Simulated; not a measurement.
# V_Mg in MgF2 (P4_2/mnm), charge −2

One charge state (−2) of a vacancy in MgF2 (P4_2/mnm), run in a cell of 72 host atoms with 1 Mg taken out.

Main program and level: unnamed code; plane-wave PAW DFT, PBEsol; relaxation and single points of a defect supercell at fixed charge in a uniform background.

## 1. The starting structure

The cell holds 71 atoms: 23 Mg and 48 F. Cell: a = 9.557 Å, b = 9.557 Å, c = 9.467 Å, α = 90.0°, β = 90.0°, γ = 90.0°. It derives from MgF2 (space group P4_2/mnm). Nearest the centre at fractional (0.500, 0.500, 0.667): F15 at 2.05 Å, F70 at 2.05 Å, F48 at 2.06 Å, F28 at 2.06 Å, F54 at 2.06 Å, F34 at 2.06 Å, Mg62 at 3.16 Å, Mg56 at 3.16 Å. The cell carries charge −2.

Known beforehand: the electronic dielectric constant, (2.03, 2.03, 2.06), and the static one, (5.73, 5.73, 4.84), from a response run on this crystal (DFPT, PBEsol) at that run's own cell.

The relaxed host is scaled by +3.0 % along all axes; the dielectric constants are those of the unstrained host.

The cell's shortest repeat is 9.5 Å.

## 2. Geometry, PBEsol

Random displacements of about 0.05 Å break the site symmetry at the start, so that the relaxation can reach a distorted minimum if there is one. Forces are taken at one point at (¼, ¼, ¼). The cell holds 2 electrons more than the neutral one, with a uniform background that keeps it neutral on the whole.

Contents of qm2.relax/input.yaml:

```yaml
crystal:
  lattice:
    - [9.55709935, 0.0, 0.0]
    - [0.0, 9.55709935, 0.0]
    - [0.0, 0.0, 9.46665126]
  atoms:
    - { symbol: Mg, position: [0.25, 0.25, 0.16666667] }
    - { symbol: Mg, position: [0.0, 0.0, 0.0] }
    - { symbol: F, position: [0.34826869, 0.34826869, 0.0] }
    - { symbol: F, position: [0.40173131, 0.09826869, 0.16666667] }
    - { symbol: F, position: [0.15173131, 0.15173131, 0.0] }
    - { symbol: F, position: [0.09826869, 0.40173131, 0.16666667] }
    - { symbol: Mg, position: [0.25, 0.25, 0.5] }
    - { symbol: Mg, position: [0.0, 0.0, 0.33333333] }
    - { symbol: F, position: [0.34826869, 0.34826869, 0.33333333] }
    - { symbol: F, position: [0.40173131, 0.09826869, 0.5] }
    - { symbol: F, position: [0.15173131, 0.15173131, 0.33333333] }
    - { symbol: F, position: [0.09826869, 0.40173131, 0.5] }
    - { symbol: Mg, position: [0.25, 0.25, 0.83333333] }
    - { symbol: Mg, position: [0.0, 0.0, 0.66666667] }
    - { symbol: F, position: [0.34826869, 0.34826869, 0.66666667] }
    - { symbol: F, position: [0.40173131, 0.09826869, 0.83333333] }
    - { symbol: F, position: [0.15173131, 0.15173131, 0.66666667] }
    - { symbol: F, position: [0.09826869, 0.40173131, 0.83333333] }
    - { symbol: Mg, position: [0.25, 0.75, 0.16666667] }
    - { symbol: Mg, position: [0.0, 0.5, 0.0] }
    - { symbol: F, position: [0.34826869, 0.84826869, 0.0] }
    - { symbol: F, position: [0.40173131, 0.59826869, 0.16666667] }
    - { symbol: F, position: [0.15173131, 0.65173131, 0.0] }
    - { symbol: F, position: [0.09826869, 0.90173131, 0.16666667] }
    - { symbol: Mg, position: [0.25, 0.75, 0.5] }
    - { symbol: Mg, position: [0.0, 0.5, 0.33333333] }
    - { symbol: F, position: [0.34826869, 0.84826869, 0.33333333] }
    - { symbol: F, position: [0.40173131, 0.59826869, 0.5] }
    - { symbol: F, position: [0.15173131, 0.65173131, 0.33333333] }
    - { symbol: F, position: [0.09826869, 0.90173131, 0.5] }
    - { symbol: Mg, position: [0.25, 0.75, 0.83333333] }
    - { symbol: Mg, position: [0.0, 0.5, 0.66666667] }
    - { symbol: F, position: [0.34826869, 0.84826869, 0.66666667] }
    - { symbol: F, position: [0.40173131, 0.59826869, 0.83333333] }
    - { symbol: F, position: [0.15173131, 0.65173131, 0.66666667] }
    - { symbol: F, position: [0.09826869, 0.90173131, 0.83333333] }
    - { symbol: Mg, position: [0.75, 0.25, 0.16666667] }
    - { symbol: Mg, position: [0.5, 0.0, 0.0] }
    - { symbol: F, position: [0.84826869, 0.34826869, 0.0] }
    - { symbol: F, position: [0.90173131, 0.09826869, 0.16666667] }
    - { symbol: F, position: [0.65173131, 0.15173131, 0.0] }
    - { symbol: F, position: [0.59826869, 0.40173131, 0.16666667] }
    - { symbol: Mg, position: [0.75, 0.25, 0.5] }
    - { symbol: Mg, position: [0.5, 0.0, 0.33333333] }
    - { symbol: F, position: [0.84826869, 0.34826869, 0.33333333] }
    - { symbol: F, position: [0.90173131, 0.09826869, 0.5] }
    - { symbol: F, position: [0.65173131, 0.15173131, 0.33333333] }
    - { symbol: F, position: [0.59826869, 0.40173131, 0.5] }
    - { symbol: Mg, position: [0.75, 0.25, 0.83333333] }
    - { symbol: Mg, position: [0.5, 0.0, 0.66666667] }
    - { symbol: F, position: [0.84826869, 0.34826869, 0.66666667] }
    - { symbol: F, position: [0.90173131, 0.09826869, 0.83333333] }
    - { symbol: F, position: [0.65173131, 0.15173131, 0.66666667] }
    - { symbol: F, position: [0.59826869, 0.40173131, 0.83333333] }
    - { symbol: Mg, position: [0.75, 0.75, 0.16666667] }
    - { symbol: Mg, position: [0.5, 0.5, 0.0] }
    - { symbol: F, position: [0.84826869, 0.84826869, 0.0] }
    - { symbol: F, position: [0.90173131, 0.59826869, 0.16666667] }
    - { symbol: F, position: [0.65173131, 0.65173131, 0.0] }
    - { symbol: F, position: [0.59826869, 0.90173131, 0.16666667] }
    - { symbol: Mg, position: [0.75, 0.75, 0.5] }
    - { symbol: Mg, position: [0.5, 0.5, 0.33333333] }
    - { symbol: F, position: [0.84826869, 0.84826869, 0.33333333] }
    - { symbol: F, position: [0.90173131, 0.59826869, 0.5] }
    - { symbol: F, position: [0.65173131, 0.65173131, 0.33333333] }
    - { symbol: F, position: [0.59826869, 0.90173131, 0.5] }
    - { symbol: Mg, position: [0.75, 0.75, 0.83333333] }
    - { symbol: F, position: [0.84826869, 0.84826869, 0.66666667] }
    - { symbol: F, position: [0.90173131, 0.59826869, 0.83333333] }
    - { symbol: F, position: [0.65173131, 0.65173131, 0.66666667] }
    - { symbol: F, position: [0.59826869, 0.90173131, 0.83333333] }
  host:
    repeats: [2, 2, 3]
    atoms:
      - { symbol: Mg, position: [0.5, 0.5, 0.5] }
      - { symbol: Mg, position: [0.0, 0.0, 0.0] }
      - { symbol: F, position: [0.69653738, 0.69653738, 0.0] }
      - { symbol: F, position: [0.80346262, 0.19653738, 0.5] }
      - { symbol: F, position: [0.30346262, 0.30346262, 0.0] }
      - { symbol: F, position: [0.19653738, 0.80346262, 0.5] }
total_charge: -2
basis:
  ecutwfc: 420
  xc_grid: 2
hamiltonian:
  xc: pbesol
  pseudopotentials: { kind: paw, paw: { folder: soft_1 }, xc_functional: pbe }
kpoints:
  mp_grid: { grid: [1, 1, 1], shift: [0.25, 0.25, 0.25] }
scf:
  occupations: { method: fixed }
  max_iter: 80
output:
  forces: true
  charged_corrections:
    epsilon: [2.03, 2.03, 2.06]
    static_epsilon: [5.73, 5.73, 4.84]
    defect_position: [0.5, 0.5, 0.666667]
relax:
  f_tol: 0.02
  max_steps: 80
  random_displacement: { amplitude: 0.05, seed: 100 }
checkpoint:
  write: "../qm2.relax.run"
  compress: false
  write_wavefunctions: true
  write_every: 100000
```

Launch:

```bash
dft run input.yaml --threads 8 --pin off --max-ram 15073MiB --backend cpu --events-out ev --progress --plain --runs-dir out
```

Numbers of over 12 decimals in the logs are rounded to 6 here.

The program printed:

```text
[... repeated set-up lines and file paths are left out, and long positions are rounded to six places ...]
Engine: dft, aarch64-unknown-linux-gnu
Pseudopotentials: kind: paw
Pseudopotential: Mg, paw, valence charge 10, recommended cutoff 420 eV (normal), soft_1/Mg.paw
Pseudopotential: F, paw, valence charge 7, recommended cutoff 420 eV (normal), soft_1/F.paw
Functional definition: PBEsol
  exchange = pbesol_x
  correlation = pbesol_c
Crystal: 71 atoms, lattice volume = 864.666 Å³
Basis set: ecut = 420 eV, 16959 PW (Γ), exchange–correlation on 128×128×128 points (8 copies of the dense FFT grid, shifted against one another)
Bands: 355, of which v1, the nominal top of the filled ones, is band 284 counted from 1 (283 counted from 0)
Symmetry: 1 space group operations
k-points: 1
Non-local potential: Mg, projectors of the file, l = 0: 3, l = 1: 2, l = 2: 1
Non-local potential: F, projectors of the file, l = 0: 2, l = 1: 2, l = 2: 1
PAW form: soft (Blöchl's): semilocal exchange-correlation on the pseudo side does not see the compensation charge
PAW frozen core: Mg, regenerated for the run's functional, and the local potential with it (the file was generated under x = pbe(κ = 0.804, μ = 0.219515), c = pbe(β = 0.066725))
PAW frozen core: F, regenerated for the run's functional, and the local potential with it (the file was generated under x = pbe(κ = 0.804, μ = 0.219515), c = pbe(β = 0.066725))
PAW one-centre angular grid: Mg, 110 points (default); XC on 64 Gauss nodes
PAW one-centre angular grid: F, 110 points (default); XC on 64 Gauss nodes
Initial density: superposition of atomic densities (chi_scale 0.1, normalization cell, long waves kept (reshape's long-wave potential 0.66 eV rms))
Initial wavefunctions: pseudopotential atomic-orbital guess
Functional: x = pbesol(κ = 0.804, μ = 0.123457), c = pbesol(β = 0.046)
SCF iter   1: F=—  HF=-82523.107369 eV  |F-HF|=—  |Δ(HF+E_count)|=         —  Δρ=1.16e-1  dr2=7.55e1  ethr=3.10e-3  ⟨swp⟩=5.0  Hψ=1053  notcnv=0  defer=68
preconditioner: auto → Resta (q_TF=auto, 2.544 Å⁻¹)  ε∞=3.1  [insulator: Δε(μ)=3.211 eV  Ē_g=17.186 eV  n_scr=250 (ndim 8)  ℏωp=24.7 eV  f_vac=0.029  ε∞_Penn≈3.1]
SCF iter   2: F=—  HF=-82501.428782 eV  |F-HF|=—  |Δ(HF+E_count)|=    2.17e1  Δρ=4.41e-2  dr2=1.38e1  ethr=3.10e-3  ⟨swp⟩=3.0  Hψ=648  notcnv=0  defer=67
SCF iter   3: F=—  HF=-82499.305410 eV  |F-HF|=—  |Δ(HF+E_count)|=    2.12e0  Δρ=1.96e-2  dr2=3.58e0  ethr=2.42e-3  ⟨swp⟩=3.0  Hψ=553  notcnv=0  defer=67
SCF iter   4: F=—  HF=-82498.627093 eV  |F-HF|=—  |Δ(HF+E_count)|=   6.78e-1  Δρ=4.57e-3  dr2=1.89e-1  ethr=6.30e-4  ⟨swp⟩=3.0  Hψ=655  notcnv=0  defer=67
SCF iter   5: F=—  HF=-82498.622307 eV  |F-HF|=—  |Δ(HF+E_count)|=   4.79e-3  Δρ=2.88e-3  dr2=4.50e-2  ethr=3.33e-5  ⟨swp⟩=3.0  Hψ=459  notcnv=0  defer=69
SCF iter   6: F=—  HF=-82498.620455 eV  |F-HF|=—  |Δ(HF+E_count)|=   1.85e-3  Δρ=8.72e-4  dr2=4.93e-3  ethr=7.92e-6  ⟨swp⟩=2.0  Hψ=531  notcnv=0  defer=69
SCF iter   7: F=—  HF=-82498.625769 eV  |F-HF|=—  |Δ(HF+E_count)|=   5.31e-3  Δρ=1.56e-4  dr2=2.28e-4  ethr=8.67e-7  ⟨swp⟩=2.0  Hψ=475  notcnv=0  defer=69
SCF iter   8: F=—  HF=-82498.626079 eV  |F-HF|=—  |Δ(HF+E_count)|=   3.11e-4  Δρ=1.29e-4  dr2=7.97e-5  ethr=4.01e-8  ⟨swp⟩=2.0  Hψ=480  notcnv=0  defer=69
SCF iter   9: F=-82498.626071 eV  HF=-82498.626069 eV  |F-HF|=2.59e-6  |Δ(HF+E_count)|=   1.06e-5  Δρ=1.30e-5  dr2=1.24e-6  ethr=1.76e-9  ⟨swp⟩=3.0  Hψ=1125  notcnv=0
SCF 1 converged in 9 iterations: F = -82498.626071 eV  dr2 = 1.24e-6
  greatest PAW one-centre occupation: 1.000 electrons in one spin orbital (limit 2), on the Mg atom at site 37 (counted from 0), in its partial waves of l = 0
relax step   1: F+E_penalty+E_count = -82498.62607138 eV  Δ(F+E_penalty+E_count) = +0.000e0 eV  max|allowed force component| = 2.361e0 eV/Å  Δτ_max = 0.0000 Å  (9 SCF iters, dr2 threshold 1.00e-5 eV, accepted)
[... the SCF cycles and remarks between the steps are left out from here to the last step ...]
relax step   2: F+E_penalty+E_count = -82500.56612974 eV  Δ(F+E_penalty+E_count) = -1.940e0 eV  max|allowed force component| = 1.624e0 eV/Å  Δτ_max = 0.1976 Å  (5 SCF iters, dr2 threshold 1.00e-4 eV, accepted)
relax step   3: F+E_penalty+E_count = -82501.53648584 eV  Δ(F+E_penalty+E_count) = -9.704e-1 eV  max|allowed force component| = 1.196e-1 eV/Å  Δτ_max = 0.1828 Å  (6 SCF iters, dr2 threshold 1.00e-4 eV, accepted)
relax step   4: F+E_penalty+E_count = -82501.54614192 eV  Δ(F+E_penalty+E_count) = -9.656e-3 eV  max|allowed force component| = 8.317e-3 eV/Å  Δτ_max = 0.0380 Å  (6 SCF iters, dr2 threshold 8.94e-7 eV, accepted)
iter 1 solved again at ethr=1.43e-11 eV; its pass at ethr=3.10e-3 eV (dr2=8.15e-8 eV) is discarded
SCF iter   1: F=—  HF=-82501.544890 eV  |F-HF|=—  |Δ(HF+E_count)|=         —  Δρ=4.33e-6  dr2=8.37e-8  ethr=1.43e-11  ⟨swp⟩=2.0  Hψ=1120  notcnv=0  defer=67
SCF iter   2: F=—  HF=-82501.546142 eV  |F-HF|=—  |Δ(HF+E_count)|=   1.25e-3  Δρ=1.93e-6  dr2=2.22e-8  ethr=1.43e-11  ⟨swp⟩=5.0  Hψ=1223  notcnv=0
SCF iter   3: F=-82501.546142 eV  HF=-82501.546142 eV  |F-HF|=8.40e-9  |Δ(HF+E_count)|=   8.06e-9  Δρ=9.34e-7  dr2=7.65e-9  ethr=3.91e-12  ⟨swp⟩=2.0  Hψ=1000  notcnv=0
SCF 5 converged in 3 iterations: F = -82501.546142 eV  dr2 = 7.65e-9
relax step   5: F+E_penalty+E_count = -82501.54614195 eV  Δ(F+E_penalty+E_count) = -2.398e-8 eV  max|allowed force component| = 8.324e-3 eV/Å  Δτ_max = 0.0000 Å  (3 SCF iters, accepted)
NSCF: frozen V_eff on 1 k-points
the band table was solved once a step of the walk had ended and its energy, with any forces and stress, was formed, with the checks that follow a solve (1502 applications of the Hamiltonian). They found nothing against the state; [...]
SCF converged after 3 iterations
Free energy (F): -82501.546142 eV
Harris-Foulkes:  -82501.546142 eV  (|F-HF|=8.40e-9)
Internal energy: -82501.546142 eV  (E = F + TS)
E sigma→0 (E₀):  -82501.546142 eV
Fermi energy:    1.715137 eV
--- Per-component energies (eV) ---
  E_band       = -10160.332174
  E_kinetic    = 11149.497353
  E_local      = -68555.079410  (includes V_loc(G=0)·N_el)
  E_nonlocal   = 8690.719640
  E_hartree    = 24280.070127
  E_xc         = -4280.542574
  E_vxc        = -5527.749300  (∫ρ·V_xc dr)
  E_paw        = -16186.357865  (= ΣΔE_a)
  E_vpaw       = -4477.893856  (= ΣTr[D̂ρ^β])
  E_aug_tail   = 0.035002  (compensation charges beyond the density's cutoff)
  E_ewald      = -37603.279496
  E_core_change = 3.391081  (= ΣΔE_core)
  E_smearing   = -0.000000  (= −TS)
  E_closure    = 0.000000  (closes the sum)
  E_deformation_potential = -22.925067  (in the stress; not in F)
  Σ components = -82501.546142   (vs F -82501.546142, Δ=0.00e0)
--- Forces (eV/Å), atoms counted from 1 ---
  atom   1  Mg     0.00120879     0.00142107     0.00017079
  atom   2  Mg     0.00003251     0.00009418    -0.00019814
  [... 12 atoms left out ...]
  atom  15  F      0.00067657    -0.00035681     0.00000802
  [... 12 atoms left out ...]
  atom  28  F     -0.00030378    -0.00005394     0.00202516
  [... 4 atoms left out ...]
  atom  33  F      0.00080439    -0.00467615    -0.00005531
  atom  34  F      0.00051039    -0.00014989    -0.00278891
  atom  35  F      0.00466824    -0.00045009    -0.00005184
  [... 12 atoms left out ...]
  atom  48  F      0.00096267    -0.00055051     0.00203835
  [... 5 atoms left out ...]
  atom  54  F     -0.00002182     0.00033770    -0.00280215
  [... 1 atom left out ...]
  atom  56  Mg    -0.00066990    -0.00029552    -0.00208829
  [... 5 atoms left out ...]
  atom  62  Mg    -0.00076219     0.00029367     0.00357191
  [... 7 atoms left out ...]
  atom  70  F     -0.00025690    -0.00057448     0.00073416
  [... 1 atom left out ...]
  max |Σ_I F_I| component: 1.71e-5 eV/Å
--- Charged-cell corrections in eV (Makov–Payne, q = -2.000 e, ε = [5.730, 5.730, 4.840]) ---
  F (periodic)     = -82501.546142  (uncorrected; the corrections below are reported, never added to it)
  E_corr1          = +1.580476  (monopole, q²α_M/2ε̄L, of the cell on which ε is isotropic)
  F Makov-Payne    = -82499.965665  (F + E_corr1; no measured alignment; for a localised charge, not one spread in a band: unchecked)
  no potential alignment in this run, which stands beside a crystal: run the host's input off dft write-host-input, and read the two finished runs by dft place-levels (neither reads a slab, a wire or a sheet, whose cell leaves a vacuum)
--- Band table (eV) ---
  k-point 0: bands = ["-69.9990", "-69.9988", "-69.9651", "-69.9644", [... 347 left out ...] "16.0408", "16.0974", "16.1743", "16.2043"]
--- Relaxed structure (5 steps of the walk, 5 accepted, 0 SCFs on fresh bases) ---
  F+E_penalty+E_count = -82501.54614195 eV   max|allowed force component| = 8.324e-3 eV/Å
  atoms:
    - { symbol: Mg, position: [0.250092, 0.250531, 0.167000] }
    - { symbol: Mg, position: [-0.000137, 0.000296, 0.000789] }
    [... 12 atoms left out ...]
    - { symbol: F, position: [0.331323, 0.331860, 0.667009] }
    [... 12 atoms left out ...]
    - { symbol: F, position: [0.389120, 0.611118, 0.466471] }
    [... 4 atoms left out ...]
    - { symbol: F, position: [0.343843, 0.851721, 0.666990] }
    - { symbol: F, position: [0.389050, 0.611079, 0.867533] }
    - { symbol: F, position: [0.148461, 0.656305, 0.666983] }
    [... 12 atoms left out ...]
    - { symbol: F, position: [0.610616, 0.389516, 0.466501] }
    [... 5 atoms left out ...]
    - { symbol: F, position: [0.610633, 0.389461, 0.867526] }
    [... 1 atom left out ...]
    - { symbol: Mg, position: [0.499874, 0.500299, -0.005665] }
    [... 5 atoms left out ...]
    - { symbol: Mg, position: [0.499880, 0.500305, 0.339627] }
    [... 7 atoms left out ...]
    - { symbol: F, position: [0.668337, 0.668802, 0.666973] }
    [... 1 atom left out ...]
```

It took 34 s on 8 threads of Arm Neoverse V2, shared host; peak memory 1.9 GiB.

The steps of the relaxation:

```tsv
step	energy less that of the first step (eV)	largest force component (eV/Å)
1	0.0000	2.3614
2	-1.9401	1.6242
3	-2.9104	0.1196
4	-2.9201	0.0083
5	-2.9201	0.0083
```

The atoms that moved most (Å, from the sites as typed, ahead of the random displacement, the mean shift of all atoms taken out):

```tsv
atom	dx	dy	dz	length
F34	-0.120	0.120	0.321	0.363
F54	0.119	-0.120	0.321	0.363
F28	-0.119	0.120	-0.321	0.362
F48	0.119	-0.120	-0.320	0.362
F15	-0.161	-0.160	0.000	0.227
F70	0.160	0.160	0.000	0.226
F41	0.063	-0.079	0.045	0.110
F27	-0.063	0.079	-0.045	0.110
```

The largest force component ends at 0.0083 eV/Å, within the tolerance of 0.02 eV/Å. The energy fell by 2.92 eV, counted from the randomly displaced start.

The atoms nearest to the centre after the run:

```tsv
atom	distance (Å)
F15	2.276
F70	2.278
F48	2.413
F28	2.417
F54	2.419
F34	2.422
Mg62	3.096
Mg56	3.102
```

(Part 1 of 2 ends here.)

[Logs are printed without paths, hosts, clocks, repeated set-up lines and the standing remarks that a program may print on its own settings, such as how far it seeks lower states.]

[Hosts, paths, dates, database ids (printed as entryN), source tags and the programs' standing remarks are cut or masked in the printed files.]

[A defect's name tells the site on which it was built; relaxed atoms can leave that site.]

[For some hosts the program warned that the k-mesh of the response run may be too coarse for force constants and the static dielectric constant; such warnings are not shown here.]
